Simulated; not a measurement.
# Calculated records

### From HSE06 to G0W0: ZrSe2 (P-3m1)

Symmetry: P-3m1, No. 164, trigonal system. Conventional cell: a = 3.766 Å, b = 3.766 Å, c = 6.150 Å, α = 90.00°, β = 90.00°, γ = 120.00°. Nearest to Zr lie 6 Se at 2.69 Å. Nearest to Se lie 3 Zr at 2.69 Å. Farther neighbours and most contacts between anions are not listed.

```
Zr Se
1.0
     3.76600    0.00000    0.00000
    -1.88300    3.26145    0.00000
     0.00000    0.00000    6.15000
Zr Se
1 2
Cartesian
  0.0000 0.0000 0.0000
  1.8830 1.0872 4.5630
  0.0000 2.1743 1.5870
```

* method: G0W0 on HSE06, plane waves, PAW; PAW set soft_1 (and 1 further level or step)
* program: unnamed code
* settings of one run: cutoff 420 eV, 6×6×4 k-mesh, PAW set soft 1, empty bands 225, screening cutoff 120 eV, screening contour deformation, QP bands (v2, c2)
* cost: 2 runs, 1.9 min in all on 1 × NVIDIA H100 80GB HBM3 (shared by 6 runs) with 3 threads of AMD EPYC 7R13 (Zen 3), shared host (the runs of this entry)
* notes: In doubt: masses and optical values from hybrid runs of this build are listed as unsure (in some of the runs), which bears on the screening that GW takes from such a start. The program’s warnings: metallic iterate. Geometry: measured lattice cell, ions relaxed with PBE; the structure entry is the Materials Project’s. Limits: no spin-orbit coupling. The differences hold parts that these runs do not separate: finite bands, cutoffs and mesh, points of the zone that were not corrected, the start of G0W0, spin-orbit coupling missing from it, static nuclei, no electron-hole attraction, and what each experiment reads as the gap. How much each gives is not known from the steps shown. Bethe-Salpeter run of this series on PBE levels, not shown as steps: 6×6×4 mesh, bands v6 to c5, scissors 0.863 eV, screening to 150 eV, broadening 0.15 eV: shifted direct gap on that mesh 1.891 eV, lowest singlet 1.793 eV, which is dark or weak, first state with over a fiftieth of the largest listed weight 1.806 eV, binding marked as set by the mesh (warnings: metallic iterate). Where that gap differs from the least direct gap of G0W0@HSE06 here (2.031 eV), the energies are not on the scale of the table; these values are not shown settled in mesh and window. For the G0W0 step: the program’s warnings for this run: metallic iterate.
* HSE06 gap over mesh and listed points: 0.848 eV, from k = Γ to k = (0.500, 0.000, 0.500)
* G0W0@HSE06 gap over 15 of 24 irreducible mesh points: 1.074 eV, from k = Γ to k = (0.000, -0.500, -0.500)
* GW settings: 6×6×4 mesh, 225 empty bands, screening to 120 eV, PAW set soft_1 files
* known limits: finite bands, screening cutoff and k mesh; no spin-orbit coupling in G0W0

Over 15 of 24 irreducible mesh points the G0W0 gap is 1.074 eV, from k = Γ to k = (0.000, -0.500, -0.500). The HSE06 gap of this run on the mesh is 0.845 eV. The two states that bound the G0W0 gap lie that far apart at the start, so the correction of the gap is 1.074 − 0.845 = +0.229 eV. The valence state moves by 8.249 − 8.415 = −0.166 eV and the conduction state by 9.323 − 9.259 = +0.064 eV, on the run's own scale; how far single levels stand from their limit in bands is not shown.

[Paths, hosts, dates, memory and timing lines, banners, echoed tables and standing remarks are left out of the program output.]

[Logs are printed without paths, hosts, clocks, repeated set-up lines and the standing remarks that a program may print on its own settings, such as how far it seeks lower states.]

[Runs of the session that timed out or met a known fault of the program may be left out.]

[Cells called generated may have been cut or substituted from an entry of the Crystallography Open Database or the Materials Project.]

[Hosts, paths, dates, database ids (printed as entryN), source tags and the programs' standing remarks are cut or masked in the printed files.]
